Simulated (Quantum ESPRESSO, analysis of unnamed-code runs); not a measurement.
Records of electronic-structure calculations.

MgO (Fm-3m):V_O, the line between charges +1/0 (Quantum ESPRESSO). The cell holds 53 atoms: 27 Mg and 26 O. Cell: a = 8.828 Å, b = 8.828 Å, c = 8.828 Å, α = 60.0°, β = 60.0°, γ = 60.0°. It derives from MgO. Nearest the centre at fractional (0.500, 0.500, 0.500): Mg46 at 2.10 Å, Mg34 at 2.10 Å, Mg28 at 2.10 Å, Mg44 at 2.10 Å, Mg50 at 2.10 Å, Mg32 at 2.10 Å, O24 at 2.95 Å, O39 at 2.95 Å. The calculation used Quantum ESPRESSO plane-wave DFT, LDA, GBRV 1.5 LDA potentials; relaxation of all atoms of a defect supercell at fixed charge in a uniform background (and 2 further levels or steps) in Quantum ESPRESSO 7.5 and analysis of the unnamed code runs 0.2.0, with cutoff 612.256 eV, 221 bands, potential files O: o_lda_v1.2.uspp.F.UPF, Mg: mg_lda_v1.4.uspp.F.UPF, valence O: 6.0, Mg: 10.0 e, potential kinds O: us, Mg: us, LDA form PZ81 in one of its runs. The ΔQ is 1.08 amu½ Å, the relaxation energy of charge plus 1 is 0.51 eV and the relaxation energy of charge 0 is 0.45 eV. The Huang–Rhys factor of charge 0 is 8.0. It took 10 runs, 18 min in all on 4 MPI ranks of Arm Neoverse V1, shared host (the runs of this entry). The change of charge moves the atoms by ΔQ = 1.08 amu½ Å, and the cell's lattice takes up 0.51 eV (charge +1) and 0.45 eV (charge 0). From the minimum of charge 0 to that of charge +1 the largest moves are about 0.08 Å, by 6 Mg atoms, 2.1 Å from the defect's centre. These are differences at fixed charge from uncorrected cell energies; ions beyond the cell can't answer, so in an ionic host they are too small. No level is placed here, since that needs the host's edges and a correction. Limits: one start from small random displacements, which can miss a deeper distorted minimum; one cell of 53 atoms at the zone centre, images 8.8 Å apart; that one point can miss the host's band edges, so a level near an edge may be bound by the sampling alone; LDA makes the gap too small and tends to spread out bound carriers.

[Hosts, paths, dates, database ids (printed as entryN), source tags and the programs' standing remarks are cut or masked in the printed files.]
